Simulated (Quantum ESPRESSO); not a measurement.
# Bands by layer and vacuum level of the (110) face of bcc Na (6-atom slab), part 9 of 9

How far below the vacuum do the levels of the (110) face of bcc Na (6-atom slab) lie, and where along the normal do they sit?

Quantum ESPRESSO 7.5; DFT, PBEsol, plane waves, ultrasoft GBRV pseudopotentials, scalar-relativistic.

So far. Step 2 (The crystal that the slab is cut from): The run ends at a pressure of -0.47 GPa. Step 6 (Projected DOS and spectra): At the Fermi level the DOS is 3.21 states/eV a cell.

## (14) Projected DOS and spectra

Level of this step: DFT, PBEsol, plane waves, ultrasoft GBRV pseudopotentials, scalar-relativistic; changed: K_POINTS = [9, 9, 1], mixing_beta = 0.1, mixing_mode = "plain" (Quantum ESPRESSO).

projwfc.x splits the states by atom and shell, which the spectra need, since each shell has its own cross section.

Contents of projwfc.in:

```
&projwfc
  prefix = 'pes'
  outdir = './tmp'
  filpdos = 'pes'
  ngauss = 0
  degauss = 0.01102
  DeltaE = 0.05
  Emin = -30.04
  Emax = 11.96
/
```

Command:

```sh
OMP_NUM_THREADS=1 mpirun -n 4 projwfc.x -in projwfc.in > projwfc.out
```

What it wrote:

```text
[banner, memory and clock lines left out]
Program PROJWFC v.7.5 starts

          URL

     ./tmp/pes.save/

     IMPORTANT: XC functional enforced from input :
     Exchange-correlation= PBESOL
                           (   1   4  10   8   0   0   0)
     Any further DFT definition will be discarded
     Please, verify this is what you really want

     Gaussian broadening (read from input): ngauss,degauss=   0    0.011020

     Calling projwave ....
     one sub-group per band group will be used

     linear algebra parallelized on   4 procs

  Problem Sizes
  natomwfc =           30
  nx       =           15
  nbnd     =           41
  nkstot   =           41
  npwx     =         2653
  nkb      =           78

     Atomic states used for projection
     (read from pseudopotential files):

     state #   1: atom   1 (Na ), wfc  1 (l=0 m= 1)
     state #   2: atom   1 (Na ), wfc  2 (l=1 m= 1)
     state #   3: atom   1 (Na ), wfc  2 (l=1 m= 2)
     state #   4: atom   1 (Na ), wfc  2 (l=1 m= 3)
     state #   5: atom   1 (Na ), wfc  3 (l=0 m= 1)
     state #   6: atom   2 (Na ), wfc  1 (l=0 m= 1)
     state #   7: atom   2 (Na ), wfc  2 (l=1 m= 1)
     state #   8: atom   2 (Na ), wfc  2 (l=1 m= 2)
     state #   9: atom   2 (Na ), wfc  2 (l=1 m= 3)
     state #  10: atom   2 (Na ), wfc  3 (l=0 m= 1)
     state #  11: atom   3 (Na ), wfc  1 (l=0 m= 1)
     state #  12: atom   3 (Na ), wfc  2 (l=1 m= 1)
     state #  13: atom   3 (Na ), wfc  2 (l=1 m= 2)
     state #  14: atom   3 (Na ), wfc  2 (l=1 m= 3)
     state #  15: atom   3 (Na ), wfc  3 (l=0 m= 1)
     state #  16: atom   4 (Na ), wfc  1 (l=0 m= 1)
[...]
state #  23: atom   5 (Na ), wfc  2 (l=1 m= 2)
     state #  24: atom   5 (Na ), wfc  2 (l=1 m= 3)
     state #  25: atom   5 (Na ), wfc  3 (l=0 m= 1)
     state #  26: atom   6 (Na ), wfc  1 (l=0 m= 1)
     state #  27: atom   6 (Na ), wfc  2 (l=1 m= 1)
     state #  28: atom   6 (Na ), wfc  2 (l=1 m= 2)
     state #  29: atom   6 (Na ), wfc  2 (l=1 m= 3)
     state #  30: atom   6 (Na ), wfc  3 (l=0 m= 1)

 k =   0.0000000000  0.0000000000  0.0000000000
==== e(   1) =   -53.07600 eV ====
     psi = 0.496*[#   1]+0.496*[#  26]+0.003*[#   5]+0.003*[#  30]
    |psi|^2 = 1.000
==== e(   2) =   -53.07597 eV ====
     psi = 0.496*[#   1]+0.496*[#  26]+0.003*[#   5]+0.003*[#  30]
    |psi|^2 = 1.000
==== e(   3) =   -52.87895 eV ====
     psi = 0.493*[#  11]+0.493*[#  16]+0.006*[#  15]+0.006*[#  20]
    |psi|^2 = 1.000
==== e(   4) =   -52.87818 eV ====
     psi = 0.498*[#  11]+0.498*[#  16]+0.001*[#  10]+0.001*[#  25]
    |psi|^2 = 1.000
==== e(   5) =   -52.85669 eV ====
     psi = 0.496*[#   6]+0.496*[#  21]+0.002*[#  10]+0.002*[#  25]
    |psi|^2 = 1.000
==== e(   6) =   -52.85666 eV ====
     psi = 0.496*[#   6]+0.496*[#  21]+0.002*[#  10]+0.002*[#  25]
    |psi|^2 = 1.000
==== e(   7) =   -25.17150 eV ====
     psi = 0.499*[#   2]+0.499*[#  27]
    |psi|^2 = 1.000
==== e(   8) =   -25.17147 eV ====
     psi = 0.499*[#   2]+0.499*[#  27]
    |psi|^2 = 1.000
==== e(   9) =   -25.14476 eV ====
     psi = 0.333*[#   4]+0.333*[#  29]+0.167*[#   3]+0.167*[#  28]
    |psi|^2 = 1.000
==== e(  10) =   -25.14473 eV ====
     psi = 0.333*[#   4]+0.333*[#  29]+0.167*[#   3]+0.167*[#  28]
    |psi|^2 = 1.000
==== e(  11) =   -25.14285 eV ====
     psi = 0.333*[#   3]+0.333*[#  28]+0.167*[#   4]+0.167*[#  29]
    |psi|^2 = 1.000
==== e(  12) =   -25.14282 eV ====
     psi = 0.333*[#   3]+0.333*[#  28]+0.167*[#   4]+0.167*[#  29]
    |psi|^2 = 1.000
==== e(  13) =   -24.97152 eV ====
     psi = 0.473*[#  12]+0.473*[#  17]+0.027*[#   7]+0.027*[#  22]
    |psi|^2 = 1.000
==== e(  14) =   -24.95836 eV ====
     psi = 0.330*[#  14]+0.330*[#  19]+0.165*[#  13]+0.165*[#  18]+0.003*[#   9]
          +0.003*[#  24]+0.002*[#   8]+0.002*[#  23]
    |psi|^2 = 1.000
==== e(  15) =   -24.95834 eV ====
     psi = 0.422*[#  12]+0.422*[#  17]+0.077*[#   7]+0.077*[#  22]
    |psi|^2 = 1.000
==== e(  16) =   -24.95343 eV ====
     psi = 0.328*[#  14]+0.328*[#  19]+0.164*[#  13]+0.164*[#  18]+0.005*[#   9]
          +0.005*[#  24]+0.003*[#   8]+0.003*[#  23]
    |psi|^2 = 1.000
[...]
psi = 0.333*[#  13]+0.333*[#  18]+0.167*[#  14]+0.167*[#  19]
[...]
psi = 0.333*[#  13]+0.333*[#  18]+0.167*[#  14]+0.167*[#  19]
[...]
psi = 0.472*[#   7]+0.472*[#  22]+0.026*[#  12]+0.026*[#  17]
[...]
psi = 0.422*[#   7]+0.422*[#  22]+0.077*[#  12]+0.077*[#  17]
[...]
psi = 0.330*[#   9]+0.330*[#  24]+0.165*[#   8]+0.165*[#  23]+0.003*[#  14]
          +0.003*[#  19]+0.002*[#  13]+0.002*[#  18]
[...]
psi = 0.328*[#   9]+0.328*[#  24]+0.164*[#   8]+0.164*[#  23]+0.005*[#  14]
          +0.005*[#  19]+0.002*[#  13]+0.002*[#  18]
[...]
psi = 0.260*[#  15]+0.260*[#  20]+0.178*[#  10]+0.178*[#  25]+0.053*[#   5]
          +0.053*[#  30]+0.005*[#  11]+0.005*[#  16]+0.003*[#   6]+0.003*[#  21]
          +0.001*[#   1]+0.001*[#  26]
[...]
psi = 0.281*[#  10]+0.281*[#  25]+0.159*[#   5]+0.159*[#  30]+0.050*[#  15]
          +0.050*[#  20]+0.004*[#   6]+0.004*[#  21]+0.003*[#   1]+0.003*[#  26]

[...]
psi = 0.238*[#   5]+0.238*[#  30]+0.188*[#  15]+0.188*[#  20]+0.065*[#  10]
          +0.065*[#  25]+0.002*[#   1]+0.002*[#  26]+0.002*[#  11]+0.002*[#  16]

[...]
psi = 0.256*[#   5]+0.256*[#  30]+0.197*[#  15]+0.197*[#  20]+0.038*[#  10]
          +0.038*[#  25]+0.001*[#   1]+0.001*[#  26]
[...]
psi = 0.245*[#  10]+0.245*[#  25]+0.197*[#   5]+0.197*[#  30]+0.043*[#  15]
          +0.043*[#  20]
[...]
psi = 0.204*[#  15]+0.204*[#  20]+0.148*[#  10]+0.148*[#  25]+0.077*[#   5]
          +0.077*[#  30]
[...]
psi = 0.005*[#   5]+0.005*[#  30]
[...]
psi = 0.034*[#  15]+0.034*[#  20]+0.021*[#  10]+0.021*[#  25]+0.001*[#   5]
          +0.001*[#  30]
[...]
psi = 0.002*[#  10]+0.002*[#  25]
[...]
psi = 0.002*[#  10]+0.002*[#  25]
[...]
k =   0.0000000000  0.1178511353  0.0000000000
[...]
psi = 0.499*[#   2]+0.499*[#  27]
[...]
psi = 0.499*[#   2]+0.499*[#  27]
[...]
psi = 0.471*[#  12]+0.471*[#  17]+0.023*[#   7]+0.023*[#  22]+0.004*[#  14]
          +0.004*[#  19]+0.001*[#   9]+0.001*[#  24]
[...]
psi = 0.262*[#  14]+0.262*[#  19]+0.148*[#  12]+0.148*[#  17]+0.057*[#  13]
[...]
+0.020*[#  22]+0.011*[#  13]+0.011*[#  18]
[...]
+0.022*[#  22]+0.004*[#  13]+0.004*[#  18]
[...]
+0.023*[#  18]+0.021*[#   7]+0.021*[#  22]+0.016*[#   9]+0.016*[#  24]
          +0.002*[#   8]+0.002*[#  23]
[...]
+0.007*[#  24]+0.001*[#  14]+0.001*[#  19]
[...]
+0.002*[#  12]+0.002*[#  17]+0.002*[#  24]
[...]
+0.004*[#  18]+0.004*[#  14]+0.004*[#  19]+0.002*[#  12]+0.002*[#  17]
          +0.001*[#   8]+0.001*[#  23]
[...]
+0.006*[#  19]+0.005*[#  13]+0.005*[#  18]+0.001*[#   8]+0.001*[#  23]

[...]
+0.022*[#  24]+0.011*[#  14]+0.011*[#  19]+0.005*[#  13]+0.005*[#  18]

[...]
+0.054*[#  17]
[...]
+0.001*[#  17]
[...]
+0.066*[#  25]+0.001*[#   1]+0.001*[#  26]
[...]
+0.037*[#  25]
[...]
+0.042*[#  20]
[...]
+0.076*[#  30]
[...]
+0.003*[#  30]
[...]
+0.001*[#  20]
[...]
k =   0.0000000000  0.3535534059  0.0000000000
[...]
+0.012*[#  22]
[...]
+0.007*[#  24]+0.001*[#   7]+0.001*[#  22]
[...]
+0.009*[#  17]+0.006*[#  14]+0.006*[#  19]
[...]
+0.004*[#   7]+0.004*[#  22]
[...]
+0.002*[#  17]
[...]
k =   0.0000000000  0.4714045412  0.0000000000
[...]
+0.008*[#  22]+0.002*[#  13]+0.002*[#  18]
[...]
+0.002*[#  14]+0.002*[#  19]
[...]
+0.001*[#   7]+0.001*[#  22]
[...]
k =   0.1111111111  0.1571348080  0.0000000000
[...]
+0.002*[#   8]+0.002*[#  23]
[...]
+0.006*[#   8]+0.006*[#  23]
[...]
+0.003*[#  13]+0.003*[#  18]
[...]
+0.002*[#   8]+0.002*[#  23]
[...]
k =   0.1111111111  0.2749859433  0.0000000000
[...]
+0.001*[#   8]+0.001*[#  23]
[...]
+0.004*[#  13]+0.004*[#  18]
[...]
k =   0.1111111111  0.3928370786  0.0000000000
[...]
+0.002*[#   8]+0.002*[#  23]
[...]
k =   0.1111111111  0.5106882139  0.0000000000
[...]
k =   0.1111111111  0.6285393492  0.0000000000
[...]
k =   0.1111111111 -0.3142697332  0.0000000000
[...]
k =   0.1111111111 -0.1964185979  0.0000000000
[...]
k =   0.1111111111 -0.0785674626  0.0000000000
[...]
k =   0.1111111111  0.0392836727  0.0000000000
[...]
k =   0.2222222222  0.3142696159  0.0000000000
[...]
k =   0.2222222222  0.4321207512  0.0000000000
[...]
k =   0.2222222222  0.5499718865  0.0000000000
[...]
psi = 0.436*[#   4]+0
[... cut ...]
[...]
+0.001*[#  13]+0.001*[#  18]
[...]
+0.032*[#  25]+0.001*[#   1]
[...]
k =   0.3333333333  0.8249578298  0.0000000000
[...]
+0.001*[#   9]+0.001*[#  24]
[...]
+0.001*[#  17]+0.001*[#  13]+0.001*[#  18]
[...]
+0.004*[#  19]+0.002*[#  13]+0.002*[#  18]
[...]
+0.006*[#  19]+0.003*[#  13]+0.003*[#  18]
[...]
+0.038*[#  20]+0.001*[#   6]+0.001*[#  21]
[...]
k =   0.3333333333  0.9428089651  0.0000000000
[...]
+0.003*[#   9]+0.003*[#  24]
[...]
+0.002*[#   9]+0.002*[#  24]
[...]
+0.006*[#  22]+0.006*[#  14]+0.006*[#  19]
[...]
+0.008*[#  17]
[...]
+0.027*[#  24]+0.002*[#   8]+0.002*[#  23]
[...]
+0.053*[#  30]
[...]
+0.051*[#  20]
[...]
+0.066*[#  25]
[...]
+0.036*[#  25]
[...]
+0.039*[#  20]
[...]
psi = 0.015*[#  15]+0.015*[#  20]+0.008*[#  10]+0.008*[#  25]
[...]
+0.004*[#  30]
[...]
psi = 0.005*[#  10]+0.005*[#  25]+0.005*[#   5]+0.005*[#  30]
[...]
+0.001*[#  20]
[...]
psi = 0.010*[#  15]+0.010*[#  20]+0.001*[#  10]+0.001*[#  25]
[...]
psi = 0.006*[#  10]+0.006*[#  25]+0.001*[#  15]+0.001*[#  20]
[...]
k =   0.3333333333 -0.0000001173  0.0000000000
[...]
psi = 0.499*[#   1]+0.499*[#  26]
[...]
psi = 0.499*[#   1]+0.499*[#  26]
[...]
psi = 0.498*[#  11]+0.498*[#  16]
[...]
psi = 0.498*[#  11]+0.498*[#  16]
[...]
psi = 0.498*[#   6]+0.498*[#  21]
[...]
psi = 0.498*[#   6]+0.498*[#  21]
[...]
psi = 0.499*[#   2]+0.499*[#  27]
[...]
psi = 0.499*[#   2]+0.499*[#  27]
[...]
psi = 0.496*[#   3]+0.496*[#  28]+0.003*[#   4]+0.003*[#  29]
[...]
psi = 0.496*[#   3]+0.496*[#  28]+0.003*[#   4]+0.003*[#  29]
[...]
psi = 0.497*[#   4]+0.497*[#  29]+0.003*[#   3]+0.003*[#  28]
[...]
psi = 0.497*[#   4]+0.497*[#  29]+0.003*[#   3]+0.003*[#  28]
[...]
+0.033*[#  17]+0.010*[#   7]+0.010*[#  22]
[...]
+0.010*[#  19]+0.004*[#   8]+0.004*[#  23]+0.002*[#   9]+0.002*[#  24]

[...]
==== e(  15) =   -24.96522 eV ====
     psi = 0.266*[#  12]+0.266*[#  17]+0.205*[#  13]+0.205*[#  18]+0.021*[#   7]
          +0.021*[#  22]+0.005*[#   8]+0.005*[#  23]+0.002*[#  14]+0.002*[#  19]

    |psi|^2 = 1.000
==== e(  16) =   -24.95759 eV ====
     psi = 0.282*[#  12]+0.282*[#  17]+0.107*[#  14]+0.107*[#  19]+0.076*[#  13]
          +0.076*[#  18]+0.020*[#   7]+0.020*[#  22]+0.012*[#   8]+0.012*[#  23]
          +0.003*[#   9]+0.003*[#  24]
    |psi|^2 = 1.000
==== e(  17) =   -24.95555 eV ====
     psi = 0.334*[#  14]+0.334*[#  19]+0.115*[#  12]+0.115*[#  17]+0.035*[#   8]
          +0.035*[#  23]+0.007*[#  13]+0.007*[#  18]+0.006*[#   9]+0.006*[#  24]
          +0.002*[#   7]+0.002*[#  22]
    |psi|^2 = 1.000
==== e(  18) =   -24.95473 eV ====
     psi = 0.470*[#  14]+0.470*[#  19]+0.012*[#   7]+0.012*[#  22]+0.008*[#  12]
          +0.008*[#  17]+0.005*[#   8]+0.005*[#  23]+0.004*[#  13]+0.004*[#  18]
          +0.001*[#   9]+0.001*[#  24]
    |psi|^2 = 1.000
==== e(  19) =   -24.94583 eV ====
     psi = 0.464*[#   8]+0.464*[#  23]+0.018*[#   9]+0.018*[#  24]+0.009*[#  14]
          +0.009*[#  19]+0.008*[#  12]+0.008*[#  17]+0.001*[#   7]+0.001*[#  22]

    |psi|^2 = 1.000
==== e(  20) =   -24.94531 eV ====
     psi = 0.430*[#   8]+0.430*[#  23]+0.032*[#  12]+0.032*[#  17]+0.014*[#  14]
          +0.014*[#  19]+0.012*[#   9]+0.012*[#  24]+0.010*[#   7]+0.010*[#  22]

    |psi|^2 = 1.000
==== e(  21) =   -24.93841 eV ====
     psi = 0.464*[#   7]+0.464*[#  22]+0.020*[#  12]+0.020*[#  17]+0.009*[#  14]
          +0.009*[#  19]+0.005*[#  13]+0.005*[#  18]
    |psi|^2 = 1.000
==== e(  22) =   -24.93834 eV ====
     psi = 0.457*[#   7]+0.457*[#  22]+0.034*[#  12]+0.034*[#  17]+0.004*[#   8]
          +0.004*[#  23]+0.002*[#  14]+0.002*[#  19]+0.002*[#  13]+0.002*[#  18]

    |psi|^2 = 1.000
==== e(  23) =   -2
```

The job ended after 1.6 s (4 MPI ranks of Arm Neoverse V1, shared host; 6.1 s of CPU time).

The run finished with changed settings (K_POINTS = [9, 9, 1], mixing_beta = 0.1 and mixing_mode = "plain"); it serves as a test.

Side by side:

| quantity | this run | sound run | difference |
| --- | --- | --- | --- |
| DOS at the Fermi level (states/eV/cell) | 2.6823 | 3.2069 | -0.525 |

## (15) Results

- work function: 2.80 eV

In words: The Fermi level of the (110) face of bcc Na (6-atom slab) lies 2.80 eV below the vacuum. No level with weight over 0.3 between −3.0 and 3.0 eV at the labelled points has over 36 % of its weight in the top region and under 6 % in the middle, the test used here for a surface state; levels near these limits can still be surface states of a thicker slab. At 21.2 eV the valence spectrum has its highest listed peak within 10.8 eV at 0.5 eV (Na 3s). At 1486.7 eV the valence spectrum has its highest listed peak within 13 eV at 0.6 eV (Na 3s), and the deeper Na 2p line at 24.9 eV is higher still (without the spin–orbit splitting that a measurement shows). The shell named is the one with most of the intensity, cross sections included, not always the one with most states there. In the main run, from 1486.7 eV towards hard X-rays the Na 3s share grows by 15 points, as its cross section falls more slowly with photon energy than those of the shells it gains on. Small or evenly spaced maxima in the DOS and spectra can be ripples of the k-mesh or the slab's few quantum-well levels.

[Logs are printed without paths, hosts, clocks, repeated set-up lines and the standing remarks that a program may print on its own settings, such as how far it seeks lower states.]

[Hosts, paths, dates, database ids (printed as entryN), source tags and the programs' standing remarks are cut or masked in the printed files.]

[Maps of the electrostatic potential energy from the unnamed code leave out the sawtooth potential of an applied field or a dipole correction, so their vacuum need not be flat; work functions include it.]
